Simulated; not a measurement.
# CoTe: parallel and opposed starts, part 2 of 2

Aim: find out whether CoTe carries moments, and which collinear order costs least.

Plane-wave spin-polarised DFT; first run at PBE with U = 3.5 eV on Co d; each input names its own settings.

So far, largest site moment (μB): step 2 (run 1 (ferro ++)) 1.40; step 3 (run 2 (antiferro q=(0,1/2,0) +−−+)) 1.45; step 4 (run 3 (antiferro +−)) 1.35.

The database entry behind the starting cell differs from later determinations by our own check (0.1 to 0.3 % short, probably kX units), so it need not match the best structure at ambient conditions.

## 5. Run 4 (antiferro q=(0,1/2,0) +−+−)

Level of this step: PBE with U = 3.5 eV on Co d; plane-wave spin-polarised DFT, collinear, PAW, self-consistent single point; PAW set soft_1.

The density is converged from the given moments; the state reached depends on that start.

The shells start from the occupation matrices of the lowest run so far, in the hope that the orders share one orbital state.

This order needs a doubled cell of 8 atoms.

Input file input.yaml:

```yaml
crystal:
  lattice:
    - [3.886, 0.0, 0.0]
    - [-3.886, 6.7307494382, 0.0]
    - [0.0, 0.0, 5.36]
  atoms:
    - { symbol: Co, position: [0.0, 0.0, 0.0], spin: 3.0 }
    - { symbol: Co, position: [0.0, 0.5, 0.0], spin: -3.0 }
    - { symbol: Co, position: [0.0, 0.0, 0.5], spin: 3.0 }
    - { symbol: Co, position: [0.0, 0.5, 0.5], spin: -3.0 }
    - { symbol: Te, position: [0.3333333333, 0.3333333334, 0.25] }
    - { symbol: Te, position: [0.3333333333, 0.8333333333, 0.25] }
    - { symbol: Te, position: [0.6666666667, 0.1666666666, 0.75] }
    - { symbol: Te, position: [0.6666666667, 0.6666666666, 0.75] }
magnetization:
  spin_polarized: true
kpoints:
  mp_grid: { grid: [8, 4, 4] }
hamiltonian:
  xc: pbe
  hubbard:
    occupation_matrices:
      a0_more:
        matrix:
          - [0.9441, 0.0, 0.0, 0.0, 0.0]
          - [0.0, 0.9414, 0.0, 0.0, -0.0295]
          - [0.0, 0.0, 0.9414, -0.0295, 0.0]
          - [0.0, 0.0, -0.0295, 0.9372, 0.0]
          - [0.0, -0.0295, 0.0, 0.0, 0.9372]
      a0_less:
        matrix:
          - [0.947, 0.0, 0.0, 0.0, 0.0]
          - [0.0, 0.4527, 0.0, 0.0, -0.3485]
          - [0.0, 0.0, 0.4527, -0.3485, 0.0]
          - [0.0, 0.0, -0.3485, 0.7178, 0.0]
          - [0.0, -0.3485, 0.0, 0.0, 0.7178]
      a1_more:
        matrix:
          - [0.9441, 0.0, 0.0, 0.0, 0.0]
          - [0.0, 0.9414, 0.0, 0.0, 0.0295]
          - [0.0, 0.0, 0.9414, 0.0295, 0.0]
          - [0.0, 0.0, 0.0295, 0.9372, 0.0]
          - [0.0, 0.0295, 0.0, 0.0, 0.9372]
      a1_less:
        matrix:
          - [0.947, 0.0, 0.0, 0.0, 0.0]
          - [0.0, 0.4527, 0.0, 0.0, 0.3485]
          - [0.0, 0.0, 0.4527, 0.3485, 0.0]
          - [0.0, 0.0, 0.3485, 0.7178, 0.0]
          - [0.0, 0.3485, 0.0, 0.0, 0.7178]
    sites:
      - { site: 0, l: d, u_eff: 3.5, starting_ns: [{ spin: up, occupation_matrix: a0_more }, { spin: down, occupation_matrix: a0_less }] }
      - { site: 1, l: d, u_eff: 3.5, starting_ns: [{ spin: up, occupation_matrix: a0_less }, { spin: down, occupation_matrix: a0_more }] }
      - { site: 2, l: d, u_eff: 3.5, starting_ns: [{ spin: up, occupation_matrix: a1_more }, { spin: down, occupation_matrix: a1_less }] }
      - { site: 3, l: d, u_eff: 3.5, starting_ns: [{ spin: up, occupation_matrix: a1_less }, { spin: down, occupation_matrix: a1_more }] }
    projectors: ortho-atomic
  pseudopotentials: { kind: paw, paw: { folder: soft_1 } }
scf:
  occupations: { method: fermi_dirac, width: 0.05 }
  lower_state_search: "off"
checkpoint:
  write: ground.run
  compress: false
  write_wavefunctions: false
  write_every: 100000
```

Run with:

```bash
dft run input.yaml --threads 4 --pin off --max-ram 8192MiB --backend cpu --events-out ev --progress --plain --runs-dir out
```

Numbers of over 12 decimals in the logs are rounded to 6 here.

The log of the run:

```text
[...]
Crystal: 8 atoms, lattice volume = 140.195 Å³
Basis set: ecut = 420 eV, 2759 PW (Γ)
Bands: 87, of which v1, the nominal top of the filled ones, is band 66 counted from 1 (65 counted from 0)
Symmetry: 8 space group operations
[...]
k-points: 39 of 128
[...]
Starting moments: Σ|m| = 12 μB on 4 of 8 sites
[...]
Free energy (F): -48417.108706 eV
[...]
Internal energy: -48417.072019 eV  (E = F + TS)
E sigma→0 (E₀):  -48417.090362 eV
Entropy (-TS):   -0.036686 eV (-4.586 meV/atom)
Fermi energy:    15.544066 eV
[...]
--- Specified on-site occupations, and those of the state reported ---
  electrons in the specified blocks: 31.9572 specified, 31.9367 found
[...]
Occupation matrices written to <dir>
[key lines of the parts left out:]
SCF converged after 32 iterations
Magnetization: -0.0000 μB (66.0000 up, 66.0000 down)
```

Run time: 62 s. Hardware: 4 threads of Arm Neoverse V1, shared host; peak memory 1.1 GiB.

The run ends antiferromagnetic, with moments up to 1.45 μB, 77.0 meV an atom above the first run in free energy.

## 6. Run 5 (antiferro q=(0,0,1/2) +−+−)

To compare like with like, the orbital state of the lowest run so far is carried over.

The cell is doubled to 8 atoms to hold this order.

This run holds the same structure in another cell (b 7.772 → 3.886 Å, c 5.360 → 10.720 Å).

input.yaml, as its differences from that of step 5:

```diff
@@ -3,13 +3,13 @@
     - [3.886, 0.0, 0.0]
-    - [-3.886, 6.7307494382, 0.0]
-    - [0.0, 0.0, 5.36]
+    - [-1.943, 3.3653747191, 0.0]
+    - [0.0, 0.0, 10.72]
   atoms:
     - { symbol: Co, position: [0.0, 0.0, 0.0], spin: 3.0 }
-    - { symbol: Co, position: [0.0, 0.5, 0.0], spin: -3.0 }
-    - { symbol: Co, position: [0.0, 0.0, 0.5], spin: 3.0 }
-    - { symbol: Co, position: [0.0, 0.5, 0.5], spin: -3.0 }
-    - { symbol: Te, position: [0.3333333333, 0.3333333334, 0.25] }
-    - { symbol: Te, position: [0.3333333333, 0.8333333333, 0.25] }
-    - { symbol: Te, position: [0.6666666667, 0.1666666666, 0.75] }
-    - { symbol: Te, position: [0.6666666667, 0.6666666666, 0.75] }
+    - { symbol: Co, position: [0.0, 0.0, 0.5], spin: -3.0 }
+    - { symbol: Co, position: [0.0, 0.0, 0.25], spin: 3.0 }
+    - { symbol: Co, position: [0.0, 0.0, 0.75], spin: -3.0 }
+    - { symbol: Te, position: [0.3333333333, 0.6666666667, 0.125] }
+    - { symbol: Te, position: [0.3333333333, 0.6666666667, 0.625] }
+    - { symbol: Te, position: [0.6666666667, 0.3333333333, 0.375] }
+    - { symbol: Te, position: [0.6666666667, 0.3333333333, 0.875] }
 magnetization:
@@ -17,3 +17,3 @@
 kpoints:
-  mp_grid: { grid: [8, 4, 4] }
+  mp_grid: { grid: [8, 8, 2] }
 hamiltonian:
```

The log of the run:

```text
[...]
Crystal: 8 atoms, lattice volume = 140.195 Å³
Basis set: ecut = 420 eV, 2783 PW (Γ)
Bands: 87, of which v1, the nominal top of the filled ones, is band 66 counted from 1 (65 counted from 0)
Symmetry: 12 space group operations
[...]
k-points: 20 of 128 (time reversal used)
[...]
Starting moments: Σ|m| = 12 μB on 4 of 8 sites
[...]
Free energy (F): -48417.312848 eV
[...]
Internal energy: -48417.296035 eV  (E = F + TS)
E sigma→0 (E₀):  -48417.304442 eV
Entropy (-TS):   -0.016813 eV (-2.102 meV/atom)
Fermi energy:    15.690755 eV
[...]
--- Specified on-site occupations, and those of the state reported ---
  electrons in the specified blocks: 31.9572 specified, 31.9885 found
[...]
Occupation matrices written to <dir>
[key lines of the parts left out:]
SCF converged after 16 iterations
Magnetization: 0.0000 μB (66.0000 up, 66.0000 down)
```

Wall time 13 s (4 threads); peak memory 0.73 GiB; 49 s of CPU time.

The run ends antiferromagnetic, with moments up to 1.38 μB, 51.5 meV an atom above the first run in free energy.

## 7. Ranking

Lowest of the starts tried; no proof of the ground state. Ranking, by row:

```csv
typed order,final state,order kept,energy over the lowest (meV an atom),energy (meV a magnetic atom),largest moment (μB),net moment (μB a cell),atoms
ferro ++,ferromagnetic,yes,0,0,1.4,2.322,4
"antiferro q=(0,1/2,0) +--+",antiferromagnetic,yes,16.37,32.74,1.452,0,8
"antiferro q=(0,0,1/2) +-+-",antiferromagnetic,yes,51.49,103,1.381,0,8
"antiferro q=(0,1/2,0) +-+-",antiferromagnetic,yes,77.01,154,1.451,0,8
antiferro +-,antiferromagnetic,yes,114.8,229.7,1.352,0,4
```

## 8. Do the couplings give these energies?

Couplings from a run on the lowest state (constrained moments), the nearest shells, then any above a tenth of the largest J:

```csv
pair,distance (Å),mean J (meV),range within the shell (meV)
Co–Co,2.68,-1.71,0
Co–Co,3.89,-2.88,0
Co–Co,4.72,7.93,0
Co–Co,5.36,-0.466,0
Co–Co,6.62,-0.557,0
Co–Co,6.73,-0.181,0
Co–Co,7.24,-0.227,0
Co–Co,7.77,0.0661,0
Co–Co,8.60,1.33,1.8
```

With E = −Σ J e·e over ordered pairs, summed pair by pair out to 11.40 Å, the orders cost (meV a magnetic atom):

```csv
typed order,self-consistent,from the couplings
ferro ++,0.0,0.0
"antiferro q=(0,1/2,0) +--+",32.7,43.0
"antiferro q=(0,0,1/2) +-+-",103.0,109.8
"antiferro q=(0,1/2,0) +-+-",154.0,111.1
antiferro +-,229.7,175.1
```

## 9. Summary of results

| Quantity | Value |
| --- | --- |
| lowest state found | ferromagnetic (typed ferro ++) |
| largest site moment in that state | 1.40 μB |
| net moment a cell in that state | 2.32 μB |
| next state | antiferromagnetic, 32.7 meV a magnetic atom higher |

In words: Of the runs that finished, the ferromagnetic state from the start «ferro ++» lies lowest, with moments up to 1.40 μB, 33 meV a magnetic atom below the next, an antiferromagnetic state. The couplings rank the orders as the self-consistent runs do; the largest miss is 54.6 meV, on an order at 230 meV.

**Limits.** Only free energies at a smearing of 0.05 eV are compared; with states at the Fermi level the differences shift at zero width. Only 5 distinct collinear end states were compared; further patterns, canted and longer-period orders are not in the ranking. The cell is a database entry; whether it is the phase that this substance takes at low temperature was not checked, so the results belong to this structure alone. This state has no gap, for one spin at least. Whether the real crystal is a metal was not checked: correlation or a distortion that this level or cell lacks can open a gap in such compounds, and a U can create order in a metal.

[Logs and program files are shortened in this print: banners, set-up blocks, solver, clock and traceback lines can be left out without a mark of their own.]

[Logs are printed without paths, hosts, clocks, repeated set-up lines and the standing remarks that a program may print on its own settings, such as how far it seeks lower states.]

[Hosts, paths, dates, database ids (printed as entryN), source tags and the programs' standing remarks are cut or masked in the printed files.]

[Where a cell is said to come from a database of computed structures, the database is the Materials Project.]
